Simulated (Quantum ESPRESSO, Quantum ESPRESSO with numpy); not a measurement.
## What limits the mobility in BeS

Wanted: Fröhlich constants, polaron energies and a first estimate of mobilities in BeS. The cell was relaxed beforehand at this level; its volume lies 3.3 % under that of the starting entry.

Calculated with Quantum ESPRESSO 7.5; DFT LDA, scalar-relativistic, plane waves, PseudoDojo norm-conserving pseudopotentials.

The database entry behind the starting cell differs from later determinations by our own check (0.1 to 0.3 % short, probably kX units), so it need not match the best structure at ambient conditions.

## (1) The structure

Symmetry: F-43m, No. 216, cubic system. The conventional cell has a = 4.796 Å, b = 4.796 Å, c = 4.796 Å, α = 90.00°, β = 90.00°, γ = 90.00°. Nearest to Be lie 4 S at 2.08 Å. Nearest to S lie 4 Be at 2.08 Å. Farther neighbours and most contacts between anions are not listed.

## (2) Ground state

The self-consistent density of the unstrained cell, on which its band runs build.

The input, scf.in:

```
&control
   calculation = 'scf'
   prefix = 'x'
   outdir = './tmp'
   pseudo_dir = './pseudo'
   tprnfor = .true.
   tstress = .true.
/
&system
   ibrav = 0
   nat = 2
   ntyp = 2
   ecutwfc = 88.0
   occupations = 'fixed'
   nbnd = 7
/
&electrons
   conv_thr = 1.0d-12
   mixing_beta = 0.7
   electron_maxstep = 100
/
ATOMIC_SPECIES
 Be      9.0122  Be.upf
 S      32.0600  S.upf
CELL_PARAMETERS angstrom
     0.000000000    2.397874952    2.397874952
     2.397874952    0.000000000    2.397874952
     2.397874952    2.397874952    0.000000000
ATOMIC_POSITIONS crystal
 Be     0.000000000   0.000000000   0.000000000
 S      0.250000000   0.250000000   0.250000000
K_POINTS automatic
 8 8 8 0 0 0
```

Run with:

```
OMP_NUM_THREADS=1 mpirun -n 4 pw.x -nk 4 -in scf.in > scf.out
```

Output:

```text
Program PWSCF v.7.5

     This program is part of the open-source Quantum ESPRESSO suite
     for quantum simulation of materials; please cite
         "P. Giannozzi et al., J. Phys.:Condens. Matter 21 395502 (2009);
         "P. Giannozzi et al., J. Phys.:Condens. Matter 29 465901 (2017);
         "P. Giannozzi et al., J. Chem. Phys. 152 154105 (2020);
     in publications or presentations arising from this work. More details at

     Message from routine setup:
[...]
Total force =     0.000000     Total SCF correction =     0.000000

     Computing stress (Cartesian axis) and pressure

          total   stress  (Ry/bohr**3)                   (kbar)     P=       -0.08
  -0.00000057  -0.00000000  -0.00000000           -0.08       -0.00       -0.00
  -0.00000000  -0.00000057  -0.00000000           -0.00       -0.08       -0.00
  -0.00000000  -0.00000000  -0.00000057           -0.00       -0.00       -0.08

     Writing all to output data dir ./tmp/x.save/ :
     XML data file, charge density, pseudopotentials, collected wavefunctions

   JOB DONE.
[key lines of the parts left out:]
!    total energy              =     -49.94246277 Ry
convergence has been achieved in  10 iterations
```

Wall time 3.7 s (4 MPI ranks of Arm Neoverse V2, shared host); peak memory 0.08 GiB.

This step gave:

- free energy: -679.5018 eV
- energy per atom: -339.7509 eV
- volume per atom: 13.79 Å³
- pressure: -0.008 GPa
- gap on the ground-state mesh: 2.831 eV

At this level the gap is 2.83 eV on the k-mesh of the self-consistent run, which can miss the band edges.

## (3) Curvature at the band edges

The curvature is taken from levels at small steps around each extremum, in 13 directions and at two step lengths.

The input, bands.in:

```
&control
  verbosity = 'high'
   calculation = 'bands'
   prefix = 'x'
   outdir = './tmp'
   pseudo_dir = './pseudo'
/
&system
  nbnd = 13
   ibrav = 0
   nat = 2
   ntyp = 2
   ecutwfc = 88.0
   occupations = 'fixed'
/
&electrons
  diago_full_acc = .true.
  diago_thr_init = 1.0d-9
   conv_thr = 1.0d-12
   mixing_beta = 0.7
   electron_maxstep = 100
/
ATOMIC_SPECIES
 Be      9.0122  Be.upf
 S      32.0600  S.upf
CELL_PARAMETERS angstrom
     0.000000000    2.397874952    2.397874952
     2.397874952    0.000000000    2.397874952
     2.397874952    2.397874952    0.000000000
ATOMIC_POSITIONS crystal
 Be     0.000000000   0.000000000   0.000000000
 S      0.250000000   0.250000000   0.250000000
K_POINTS crystal
 106
   0.000000000 -0.500000000 -0.500000000 1
   0.000000000 -0.484734654 -0.484734654 1
   0.015265346 -0.500000000 -0.484734654 1
   0.015265346 -0.484734654 -0.500000000 1
   0.010794230 -0.489205770 -0.478411541 1
  -0.010794230 -0.489205770 -0.500000000 1
   0.010794230 -0.478411541 -0.489205770 1
  -0.010794230 -0.500000000 -0.489205770 1
      [... 98 more points cut here ...]
```

Run with:

```
OMP_NUM_THREADS=1 mpirun -n 4 pw.x -nk 4 -in bands.in > bands.out
```

Output:

```text
[banner, memory and clock lines left out]
Program PWSCF v.7.5

     Atomic positions and unit cell read from directory:
     ./tmp/x.save/

     Message from routine setup:
     using ibrav=0 with symmetry is DISCOURAGED, use correct ibrav instead

     G-vector sticks info

     bravais-lattice index     =            0
     lattice parameter (alat)  =       6.4083  a.u.
     unit-cell volume          =     186.0828 (a.u.)^3
     number of atoms/cell      =            2
     number of atomic types    =            2
     number of electrons       =        10.00
[...]
k =-0.7071 0.0216-0.0000 (  2586 PWs)   bands (ev):

   -91.5170  -5.8437   0.5536   2.9585   2.9586   8.6089  10.5380  18.5476
    18.5491  21.4401  21.7804  22.4914  22.5901

          k =-0.7071 0.0000 0.0216 (  2586 PWs)   bands (ev):

   -91.5170  -5.8437   0.5536   2.9585   2.9586   8.6089  10.5380  18.5476
    18.5491  21.4401  21.7804  22.4914  22.5901

     [... levels at further points cut ...]
          k = 0.0093-0.0093-0.0093 (  2637 PWs)   bands (ev):

   -91.5171  -8.1365   5.7387   5.7536   5.7536  11.2672  11.2726  11.2726
    11.7209  18.4254  18.4254  20.6785  22.2380

     XML data file, pseudopotentials, collected wavefunctions
```

Elapsed: 11 s, on 4 MPI ranks; peak memory 0.08 GiB.

Numbers from this step:

```yaml
gap: 2.830 eV
least_direct_gap_at_the_extrema: 5.511 eV
```

Principal masses from central differences at 0.008 and 0.03 1/Å; none where several bands meet, where no mass tensor could be fitted or where the gap at the point is too small for a parabola; 0.04 and 0.08 1/Å away from Γ, extrapolated to zero step, since the plane-wave count jumps with k. Band extrema:

```
      band  point  k1   k2   k3  valleys in the zone  degeneracy  E - E_VBM (eV)  direct gap there (eV)  m1 (m_e)  m2 (m_e)  m3 (m_e)  DOS mass of one valley (m_e)  conductivity mass (m_e)  non-parabolicity (1/eV)
conduction      X   0  0.5  0.5                    3           1            2.83                   5.62     0.276     0.276     0.796                         0.393                    0.353                        -
   valence      Γ   0    0    0                    1           3               0                  5.511         -         -         -                             -                        -                        -
```

The refined gap is 2.830 eV, within a few meV of the value on the ground-state mesh. The valence top is threefold here, which spin–orbit coupling would split.

## (4) Deformation potentials

Levels of different cells share no zero. Differences between bands need none; single edges are taken against the potential at the nuclei and a deep semicore band.

This step: DFT LDA, scalar-relativistic, plane waves, PseudoDojo norm-conserving pseudopotentials (Quantum ESPRESSO with numpy post-processing).

This step gave:

| Property | Result |
| --- | --- |
| bulk modulus | 102.6 GPa |
| conduction volume potential | 4.977 eV, from the deepest semicore band |
| valence volume potential | 2.715 eV, from the deepest semicore band |
| C11 | 168.9 GPa |
| C12 | 69.1 GPa |
| C44 | 87.2 GPa |
| shear deformation potential b | -1.845 eV (Bir-Pikus, valence band at Γ) |
| shear deformation potential d | -4.732 eV (Bir-Pikus, valence band at Γ) |
| Ξu of the X valleys | 8.149 eV, Herring-Vogt Xi_u of that conduction valley |
| effective acoustic potentials | 7.42, 6.89 eV, electrons and holes, as the scattering model takes them: the volume part, with a shear part where a uniaxial potential or b and d were obtained; below cubic symmetry the r.m.s. over the strain directions that were run, each counted once |
| volume deformation potential of the gap | 2.263 eV, dE_gap/dlnV |
| pressure coefficient of the gap | -22.1 meV/GPa |

Central differences at +-0.01; hydro per unit volume strain; trig: xy = yz = xz; mean over a degenerate set; potential at the nuclei: smooth potential under a Gaussian of 0.2 Å, mean over atoms; neither reference gives absolute potentials. Deformation, by row:

```
strain        band  point  kx (Å⁻¹)  ky (Å⁻¹)  kz (Å⁻¹)  dE/d(strain), from the electrostatic potential at the nuclei (eV)  the same from the deepest semicore band (eV)  lowest branch less the mean (eV)  highest branch less the mean (eV)
 hydro  conduction      X     -1.31         0         0                                                              3.209                                         4.977                                 -                                  -
 hydro     valence      Γ         0         0         0                                                              0.946                                         2.715                                 0                                  0
    zz  conduction      X     -1.31         0         0                                                              0.491                                         2.257                                 -                                  -
    zz  conduction      X         0         0     -1.31                                                               8.64                                         10.41                                 -                                  -
    zz     valence      Γ         0         0         0                                                              0.947                                         2.714                             -3.69                              1.845
  trig  conduction      X     -1.31         0         0                                                              0.047                                         0.038                                 -                                  -
  trig     valence      Γ         0         0         0                                                             -0.001                                         -0.01                            -16.39                              8.197
```

One per cent more volume, by uniform scaling, moves the gap of 2.83 eV by +23 meV.

## (5) Zone-centre phonons and dielectric response

Polar scattering is set by the two dielectric constants and the longitudinal optical modes, which linear response at the zone centre gives.

This step: DFT LDA, scalar-relativistic, plane waves, PseudoDojo norm-conserving pseudopotentials (Quantum ESPRESSO 7.5).

The input, ph.in:

```
phonons
&inputph
   prefix = 'x'
   outdir = './tmp'
   fildyn = 'g.dyn'
   tr2_ph = 1.0d-16
   epsil = .true.
/
0.000000000 0.000000000 0.000000000
```

scf.in is that of step 2.

Run with:

```
OMP_NUM_THREADS=1 mpirun -n 4 ph.x -nk 4 -in ph.in > ph.out
```

Output:

```text
[banner, memory and clock lines left out]
Program PHONON v.7.5

     ./tmp/x.save/

     IMPORTANT: XC functional enforced from input :
     Exchange-correlation= PW
                           (   1   4   0   0   0   0   0)
     Any further DFT definition will be discarded
     Please, verify this is what you really want

     G-vector sticks info

     Reading collected, re-writing distributed wavefunctions in ./tmp/

     Number and degeneracy of irreps per q-point
       N         xq(1)         xq(2)         xq(3)   N irreps
[...]
freq (    1) =       0.251518 [THz] =       8.389749 [cm-1]
     freq (    2) =       0.251518 [THz] =       8.389749 [cm-1]
     freq (    3) =       0.251518 [THz] =       8.389749 [cm-1]
     freq (    4) =      17.799190 [THz] =     593.717085 [cm-1]
     freq (    5) =      17.799190 [THz] =     593.717085 [cm-1]
     freq (    6) =      17.799190 [THz] =     593.717085 [cm-1]
 **************************************************************************

     Mode symmetry, T_d (-43m)  point group:

     freq (   1-   3) =          8.4  [cm-1]   --> T_2  G_15 P_4   I+R
     freq (   4-   6) =        593.7  [cm-1]   --> T_2  G_15 P_4   I+R
```

Wall time 42 s (4 MPI ranks); peak memory 0.26 GiB.

This step gave:

| Item | Value |
| --- | --- |
| Γ frequencies | 8.39, 8.39, 8.39, 593.7, 593.7, 593.7 cm⁻¹ (negative: imaginary), no sum rule, no LO-TO term |
| Γ symmetry | T_2 G_15 P_4 I+R, T_2 G_15 P_4 I+R, T_2 G_15 P_4 I+R, T_2 G_15 P_4 I+R, T_2 G_15 P_4 I+R, T_2 G_15 P_4 I+R |

ε∞:

```
5.47 0.00 0.00
0.00 5.47 0.00
0.00 0.00 5.47
```

Born charge (rows field, columns displacement), before the sum rule (e), principal values of the symmetric part by kind of site:

```
atom  atoms with these values    low  middle   high   mean
 Be1                        1   1.54    1.54   1.54   1.54
  S2                        1  -1.55   -1.55  -1.55  -1.55
```

In full for S2:

```
-1.55  0.00  0.00
 0.00 -1.55  0.00
 0.00  0.00 -1.55
```

Normalised displacements of the dynamical-matrix file; no sum rule. The modes at Γ (shares of kinetic energy by element, %):

| mode | frequency (cm⁻¹) | symmetry | Be % | S % |
| --- | --- | --- | --- | --- |
| 1 | 8.4 | T_2 G_15 P_4 I+R | 22 | 78 |
| 2 | 8.4 | T_2 G_15 P_4 I+R | 22 | 78 |
| 3 | 8.4 | T_2 G_15 P_4 I+R | 22 | 78 |
| 4 | 593.7 | T_2 G_15 P_4 I+R | 78 | 22 |
| 5 | 593.7 | T_2 G_15 P_4 I+R | 78 | 22 |
| 6 | 593.7 | T_2 G_15 P_4 I+R | 78 | 22 |

Displacements in mode 6 (593.7 cm⁻¹), the largest set to 1:
```
Be1  0.95  1.00 -0.77
S2  -0.27 -0.28  0.22
```

The three lowest modes stand at up to 8 cm⁻¹ in size, where pure translations would give zero.

## (6) Modes, infrared intensities and the static constant

The dynamical matrix is diagonalised with the sum rule, and the modes' dipoles give the ionic part of the static constant.

The input, dynmat.in:

```
&input
   fildyn = 'g.dyn'
   asr = 'simple'
   fileig = 'dynmat.eig'
   lperm = .true.
/
```

Run with:

```
dynmat.x -in dynmat.in > dynmat.out
```

Output:

```text
[banner, memory and clock lines left out]
Program DYNMAT v.7.5

     Reading Dynamical Matrix from file g.dyn
     ...Force constants read
     ...epsilon and Z* read
     A direction for q was not specified:TO-LO splitting will be absent

     Polarizability (A^3 units)
     multiply by 0.401760 for Clausius-Mossotti correction
         9.802339    0.000000    0.000000
         0.000000    9.802339    0.000000
         0.000000   -0.000000    9.802339

     IR activities are in (D/A)^2/amu units

# mode   [cm-1]    [THz]      IR
    1     -0.00   -0.0000    0.0000
    2     -0.00   -0.0000    0.0000
    3     -0.00   -0.0000    0.0000
    4    593.54   17.7940    7.8229
    5    593.54   17.7940    7.8229
    6    593.54   17.7940    7.8229

Electronic dielectric permittivity tensor (relative, adimensional)
[...]
... with zone-center polar mode contributions
[...]
0.000000    7.184673   -0.000000
        -0.000000   -0.000000    7.184673
```

Wall time 0.52 s (1 thread); peak memory 0.26 GiB.

Numbers from this step:

* frequencies: 0, 0, 0, 593.5, 593.5, 593.5 cm⁻¹

Unit eigenvectors of the mass-weighted matrix after the sum rule; no LO-TO term. The modes at Γ (shares of kinetic energy by element, %):

```csv
mode,frequency (cm⁻¹),symmetry,Be %,S %
1,0.0,T_2 G_15 P_4 I+R,22,78
2,0.0,T_2 G_15 P_4 I+R,22,78
3,0.0,T_2 G_15 P_4 I+R,22,78
4,593.5,T_2 G_15 P_4 I+R,78,22
5,593.5,T_2 G_15 P_4 I+R,78,22
6,593.5,T_2 G_15 P_4 I+R,78,22
```

Each mode apart, no LO-TO term. Infrared lines, with heights relative to the strongest:

```
position (cm⁻¹)  lines merged             label  IR intensity, relative
            594             3  T_2 G_15 P_4 I+R                     100
```

ε₀ (ions relaxed, fixed cell):

```
7.18 0.00 0.00
0.00 7.18 0.00
0.00 0.00 7.18
```

The highest mode in this list at Γ, 593.5 cm⁻¹, is mostly motion of Be (78 % of the kinetic energy). The strongest infrared line lies at 594 cm⁻¹ (T_2 G_15 P_4 I+R).

## (7) Zone-centre modes with the field of longitudinal waves

The input, dynmat.in:

```
&input
   fildyn = 'g.dyn'
   asr = 'simple'
   fileig = 'dynmat.eig'
   q(1) = 1.0
   q(2) = 0.0
   q(3) = 0.0
/
```

Run with:

```
dynmat.x -in dynmat.in > dynmat.out
```

Output:

```text
[banner, memory and clock lines left out]
Program DYNMAT v.7.5

     Reading Dynamical Matrix from file g.dyn
     ...Force constants read
     ...epsilon and Z* read

     Polarizability (A^3 units)
     multiply by 0.401760 for Clausius-Mossotti correction
         9.802339    0.000000    0.000000
         0.000000    9.802339    0.000000
         0.000000   -0.000000    9.802339

     IR activities are in (D/A)^2/amu units

# mode   [cm-1]    [THz]      IR
    1     -0.00   -0.0000    0.0000
    2     -0.00   -0.0000    0.0000
    3      0.00    0.0000    0.0000
    4    593.54   17.7940    7.8229
    5    593.54   17.7940    7.8229
    6    680.42   20.3985    7.8229
```

Run time: 0.51 s. Hardware: 1 thread; peak memory 0.26 GiB.

This step gave:

* frequencies: 0, 0, 0, 593.5, 593.5, 680.4 cm⁻¹

[end of part 1 of 2]

[Launcher and loader lines and one remark on files are left out of these logs.]

[Logs are printed without paths, hosts, clocks, repeated set-up lines and the standing remarks that a program may print on its own settings, such as how far it seeks lower states.]

[Hosts, paths, dates, database ids (printed as entryN), source tags and the programs' standing remarks are cut or masked in the printed files.]
